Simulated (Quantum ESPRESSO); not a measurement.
**CaO (Lime): converging a phonon run**

Aim: how the phonons of CaO (Lime) move with one setting, and at what cost.

Main program and level: Quantum ESPRESSO 7.5; DFT LDA, scalar-relativistic, plane waves, PseudoDojo norm-conserving pseudopotentials.

**1. The structure**

It takes space group Fm-3m (No. 225, cubic). The conventional cell has a = 4.813 Å, b = 4.813 Å, c = 4.813 Å, α = 90.00°, β = 90.00°, γ = 90.00°. Nearest to Ca lie 6 O at 2.41 Å. Nearest to O lie 6 Ca at 2.41 Å. Farther neighbours and most contacts between anions are not listed.

As a file:

```cif
data_structure
_symmetry_space_group_name_H-M 'P 1'
_symmetry_Int_Tables_number 1
_cell_length_a 3.4033
_cell_length_b 3.4033
_cell_length_c 3.4033
_cell_angle_alpha 60.000
_cell_angle_beta 60.000
_cell_angle_gamma 60.000
_cell_volume 27.87
loop_
_atom_site_label
_atom_site_type_symbol
_atom_site_fract_x
_atom_site_fract_y
_atom_site_fract_z
_atom_site_occupancy
Ca1 Ca 0.00000 0.00000 0.00000 1
O2 O 0.50000 0.50000 0.50000 1
```

**2. A probe with smearing**

A cheap run with smearing and empty bands tells whether the crystal has a gap, which decides between fixed occupations and smearing later on.

Input file probe.in:

```
&CONTROL
  calculation = 'scf'
  prefix      = 'x'
  outdir      = './tmp'
  pseudo_dir  = './pseudo'
  tprnfor     = .true.
  tstress     = .true.
  verbosity   = 'high'
/
&SYSTEM
  ibrav       = 2
  celldm(1)   = 9.09525184
  nat         = 2
  ntyp        = 2
  ecutwfc     = 92.0
  occupations = 'smearing'
  smearing    = 'gaussian'
  degauss     = 0.01
/
&ELECTRONS
  conv_thr         = 1.0d-07
  mixing_beta      = 0.7
  electron_maxstep = 100
/
ATOMIC_SPECIES
 Ca     40.0780  Ca.upf
 O      15.9990  O.upf
ATOMIC_POSITIONS crystal
 Ca     0.000000000   0.000000000   0.000000000
 O      0.500000000   0.500000000   0.500000000
K_POINTS automatic
 6 6 6 0 0 0
```

Started as:

```console
> OMP_NUM_THREADS=1 mpirun -n 4 pw.x -nk 4 -in probe.in > probe.out
```

Log:

```text
[banners, grids, parts of the stress and lines that vanish by symmetry left out]
Program PWSCF v.7.5
     bravais-lattice index     =            2
     lattice parameter (alat)  =       9.0953  a.u.
[...]
kinetic-energy cutoff     =      92.0000  Ry
     charge density cutoff     =     368.0000  Ry
     scf convergence threshold =      1.0E-07
[...]
Exchange-correlation= SLA  PW   NOGX NOGC
                           (   1   4   0   0   0   0   0)
[...]
48 Sym. Ops., with inversion, found
[...]
(     0          1          0      )
                  (     0          0          1      )
[...]
(  0.0000000  1.0000000  0.0000000 )
                  (  0.0000000  0.0000000  1.0000000 )
[...]
(     1          0         -1      )
                  (     0          0         -1      )
[...]
(  0.0000000 -1.0000000  0.0000000 )
[...]
(     0          1         -1      )
                  (     0          1          0      )
[...]
( -1.0000000  0.0000000  0.0000000 )
                  (  0.0000000  1.0000000  0.0000000 )
[...]
number of k points=    16  Gaussian smearing, width (Ry)=  0.0100
[...]
End of self-consistent calculation
[...]
the Fermi energy is     9.0721 ev
!    total energy              =    -110.66385572 Ry
[...]
convergence has been achieved in   8 iterations
[...]
atom    1 type  1   force =    -0.00000000   -0.00000000   -0.00000000
     atom    2 type  2   force =     0.00000000    0.00000000    0.00000000
[...]
Total force =     0.000000     Total SCF correction =     0.000000
[...]
total   stress  (Ry/bohr**3)                   (kbar)     P=      -75.98
[...]
XML data file, charge density, pseudopotentials, collected wavefunctions

   JOB DONE.
```

Run time: 3 s. Hardware: 4 MPI ranks of Arm Neoverse V1, shared host; 12 s of CPU time.

Numbers from this step:

```
volume per atom   : 13.94 Å³
pressure          : -7.598 GPa
gap on the k-mesh : 3.494 eV
```

A gap of 3.5 eV opens on this mesh, so the crystal is taken as an insulator; the start stands at -7.6 GPa.

**3. Relaxing the cell and atoms**

The relaxation runs at a cutoff a fifth above that of the response, since stress converges more slowly with the basis than frequencies do. Forces and stress are brought to rest with tight thresholds.

Input file relax.in:

```
&CONTROL
  calculation   = 'vc-relax'
  prefix        = 'x'
  outdir        = './tmp'
  pseudo_dir    = './pseudo'
  tprnfor       = .true.
  tstress       = .true.
  forc_conv_thr = 2.0d-05
  etot_conv_thr = 1.0d-07
  nstep         = 40
/
&SYSTEM
  ibrav       = 2
  celldm(1)   = 9.09525184
  nat         = 2
  ntyp        = 2
  ecutwfc     = 110
  occupations = 'fixed'
  nbnd        = 10
/
&ELECTRONS
  conv_thr         = 1.0d-11
  mixing_beta      = 0.7
  electron_maxstep = 100
/
&IONS
/
&CELL
  press_conv_thr = 0.2
/
ATOMIC_SPECIES
 Ca     40.0780  Ca.upf
 O      15.9990  O.upf
ATOMIC_POSITIONS crystal
 Ca     0.000000000   0.000000000   0.000000000
 O      0.500000000   0.500000000   0.500000000
K_POINTS automatic
 8 8 8 0 0 0
```

Started as:

```console
> OMP_NUM_THREADS=1 mpirun -n 4 pw.x -nk 4 -in relax.in > relax.out
```

Log:

```text
[banners, grids, parts of the stress and lines that vanish by symmetry left out]
[banner, memory and clock lines left out]
Program PWSCF v.7.5

[...]
kinetic-energy cutoff     =     110.0000  Ry
     charge density cutoff     =     440.0000  Ry
     scf convergence threshold =      1.0E-11
[...]
energy convergence thresh.=      1.0E-07
     force convergence thresh. =      2.0E-05
     press convergence thresh. =      2.0E-01
     Exchange-correlation= SLA  PW   NOGX NOGC
                           (   1   4   0   0   0   0   0)
[...]
48 Sym. Ops., with inversion, found
[...]
number of k points=    29
[...]
End of self-consistent calculation
[...]
highest occupied, lowest unoccupied level (ev):     7.3371   10.8304
!    total energy              =    -110.66387400 Ry
[...]
convergence has been achieved in  13 iterations
[...]
atom    1 type  1   force =    -0.00000000   -0.00000000    0.00000000
     atom    2 type  2   force =     0.00000000    0.00000000    0.00000000
     Total force =     0.000000     Total SCF correction =     0.000000
[...]
total   stress  (Ry/bohr**3)                   (kbar)     P=      -76.20
[...]
number of bfgs steps    =   0
[...]
CELL_PARAMETERS (alat=  9.09525184)
[...]
ATOMIC_POSITIONS (crystal)
Ca               0.0000000000       -0.0000000000       -0.0000000000
O                0.5000000000        0.5000000000        0.5000000000
[...]
New effective cutoffs (rho, wfc):  450.65  112.87
[...]
End of self-consistent calculation
[...]
highest occupied, lowest unoccupied level (ev):     7.7794   11.2535
!    total energy              =    -110.66665518 Ry
[...]
convergence has been achieved in   8 iterations
[...]
atom    1 type  1   force =     0.00000000    0.00000000    0.00000000
     atom    2 type  2   force =     0.00000000    0.00000000   -0.00000000
     Total force =     0.000000     Total SCF correction =     0.000000
[...]
total   stress  (Ry/bohr**3)                   (kbar)     P=      -35.73
[...]
number of bfgs steps    =   1
[...]
CELL_PARAMETERS (alat=  9.09525184)
[...]
ATOMIC_POSITIONS (crystal)
Ca               0.0000000000        0.0000000000       -0.0000000000
O                0.5000000000        0.5000000000        0.5000000000
[...]
New effective cutoffs (rho, wfc):  460.76  115.40
[...]
End of self-consistent calculation
[...]
highest occupied, lowest unoccupied level (ev):     8.1711   11.6227
!    total energy              =    -110.66730089 Ry
[...]
convergence has been achieved in  17 iterations
[...]
atom    1 type  1   force =    -0.00000000   -0.00000000   -0.00000000
     atom    2 type  2   force =    -0.00000000    0.00000000   -0.00000000
     Total force =     0.000000     Total SCF correction =     0.000000
[...]
total   stress  (Ry/bohr**3)                   (kbar)     P=        4.88
[...]
number of bfgs steps    =   2
[...]
CELL_PARAMETERS (alat=  9.09525184)
[...]
ATOMIC_POSITIONS (crystal)
[...]
New effective cutoffs (rho, wfc):  459.55  115.10
[...]
End of self-consistent calculation
[...]
highest occupied, lowest unoccupied level (ev):     8.1239   11.5785
!    total energy              =    -110.66731174 Ry
[...]
convergence has been achieved in  10 iterations
[...]
atom    1 type  1   force =    -0.00000000   -0.00000000    0.00000000
     atom    2 type  2   force =    -0.00000000   -0.00000000    0.00000000
     Total force =     0.000000     Total SCF correction =     0.000000
[...]
total   stress  (Ry/bohr**3)                   (kbar)     P=       -0.25
[...]
number of bfgs steps    =   3
[...]
CELL_PARAMETERS (alat=  9.09525184)
[...]
ATOMIC_POSITIONS (crystal)
[...]
New effective cutoffs (rho, wfc):  459.61  115.11
[...]
End of self-consistent calculation
[...]
highest occupied, lowest unoccupied level (ev):     8.1262   11.5806
!    total energy              =    -110.66731177 Ry
[...]
convergence has been achieved in   5 iterations
[...]
atom    1 type  1   force =     0.00000000    0.00000000   -0.00000000
     atom    2 type  2   force =     0.00000000    0.00000000    0.00000000
     Total force =     0.000000     Total SCF correction =     0.000000
[...]
total   stress  (Ry/bohr**3)                   (kbar)     P=       -0.00
[...]
bfgs converged in   5 scf cycles and   4 bfgs steps
[...]
End of BFGS Geometry Optimization
     Final enthalpy           =    -110.6673117697 Ry
     File ./tmp/x.bfgs deleted, as requested
[...]
CELL_PARAMETERS (alat=  9.09525184)
[...]
ATOMIC_POSITIONS (crystal)
Ca               0.0000000000        0.0000000000       -0.0000000000
O                0.5000000000        0.5000000000        0.5000000000
[...]
Final scf calculation at the relaxed structure.
[...]
kinetic-energy cutoff     =     110.0000  Ry
     charge density cutoff     =     440.0000  Ry
     scf convergence threshold =      1.0E-13
[...]
press convergence thresh. =      2.0E-01
     Exchange-correlation= SLA  PW   NOGX NOGC
                           (   1   4   0   0   0   0   0)
[...]
48 Sym. Ops., with inversion, found
[...]
number of k points=    29
[...]
c_bands:  1 eigenvalues not converged
     c_bands:  1 eigenvalues not converged
     c_bands:  1 eigenvalues not converged
[...]
End of self-consistent calculation
[...]
highest occupied, lowest unoccupied level (ev):     8.1262   11.5806
!    total energy              =    -110.66731038 Ry
[...]
convergence has been achieved in  13 iterations
[...]
atom    1 type  1   force =    -0.00000000   -0.00000000   -0.00000000
     atom    2 type  2   force =    -0.00000000   -0.00000000    0.00000000
     Total force =     0.000000     Total SCF correction =     0.000000
[...]
total   stress  (Ry/bohr**3)                   (kbar)     P=        0.00
[...]
XML data file, charge density, pseudopotentials, collected wavefunctions
```

It took 45 s on 4 MPI ranks.

Step by step:

```tsv
step	energy less that of the first step (eV)	largest force (eV/Å)	pressure (GPa)	volume (Å³)
1	0.0000	0.0000	-7.62	27.87
2	-0.0378	0.0000	-3.57	26.80
3	-0.0466	0.0000	0.49	25.93
4	-0.0468	0.0000	-0.03	26.03
5	-0.0468	0.0000	0.00	26.02
6	-0.0468	0.0000	0.00	26.02
```

```tsv
conventional cell, symmetrised	before	after	change
a (Å)	4.813	4.704	-2.3 %
b (Å)	4.813	4.704	-2.3 %
c (Å)	4.813	4.704	-2.3 %
volume (Å³/atom)	13.94	13.01	-6.6 %
```

The relaxed structure:

```
CELL_PARAMETERS angstrom
-2.35206 0.00000 2.35206
0.00000 2.35206 2.35206
-2.35206 2.35206 0.00000
ATOMIC_POSITIONS crystal
Ca 0.00000 0.00000 0.00000
O 0.50000 0.50000 0.50000
```

The last row of the table of steps is pw.x's closing run on a basis chosen anew for the final cell, so its energy can jump.

Numbers from this step:

| Item | Value |
| --- | --- |
| volume per atom | 13.01 Å³ |
| pressure | 0 GPa |
| gap on the k-mesh | 3.454 eV |

The volume changes by -6.6 % from the cell with which this run began.

**4. Self-consistent run for the response**

Perturbation theory inherits every error of the wavefunctions, so the threshold is set near the limit of the arithmetic. With a gap, occupations are fixed, which also allows the response to an electric field.

Input file scf.in:

```
&CONTROL
  calculation = 'scf'
  prefix      = 'x'
  outdir      = './tmp'
  pseudo_dir  = './pseudo'
  tprnfor     = .true.
  tstress     = .true.
/
&SYSTEM
  ibrav       = 2
  celldm(1)   = 8.8895108
  nat         = 2
  ntyp        = 2
  ecutwfc     = 92.0
  occupations = 'fixed'
  nbnd        = 10
/
&ELECTRONS
  conv_thr         = 1.0d-12
  mixing_beta      = 0.7
  electron_maxstep = 100
/
ATOMIC_SPECIES
 Ca     40.0780  Ca.upf
 O      15.9990  O.upf
ATOMIC_POSITIONS crystal
 Ca     0.000000000   0.000000000   0.000000000
 O      0.500000000   0.500000000   0.500000000
K_POINTS automatic
 8 8 8 0 0 0
```

Started as:

```console
> OMP_NUM_THREADS=1 mpirun -n 4 pw.x -nk 4 -in scf.in > scf.out
```

Log:

```text
[banners, grids, parts of the stress and lines that vanish by symmetry left out]
[banner, memory and clock lines left out]
Program PWSCF v.7.5

[...]
kinetic-energy cutoff     =      92.0000  Ry
     charge density cutoff     =     368.0000  Ry
     scf convergence threshold =      1.0E-12
[...]
Exchange-correlation= SLA  PW   NOGX NOGC
                           (   1   4   0   0   0   0   0)
[...]
48 Sym. Ops., with inversion, found
[...]
number of k points=    29
[...]
End of self-consistent calculation
[...]
highest occupied, lowest unoccupied level (ev):     8.1262   11.5807
!    total energy              =    -110.66730265 Ry
[...]
convergence has been achieved in  16 iterations
[...]
atom    1 type  1   force =     0.00000000   -0.00000000    0.00000000
     atom    2 type  2   force =     0.00000000    0.00000000   -0.00000000
     Total force =     0.000000     Total SCF correction =     0.000000
[...]
total   stress  (Ry/bohr**3)                   (kbar)     P=       -0.01
[...]
XML data file, charge density, pseudopotentials, collected wavefunctions
```

It took 7.2 s on 4 MPI ranks; 28 s of CPU time.

Read from the output:

```yaml
pressure: -0.001 GPa
```

The cell stands at -0.001 GPa, close enough for phonons.

(Continued in part 2 of 4.)

[Host names and launcher messages were left out of these logs when they were recorded.]

[Logs are printed without paths, hosts, clocks, repeated set-up lines and the standing remarks that a program may print on its own settings, such as how far it seeks lower states.]

[Hosts, paths, dates, database ids (printed as entryN), source tags and the programs' standing remarks are cut or masked in the printed files.]
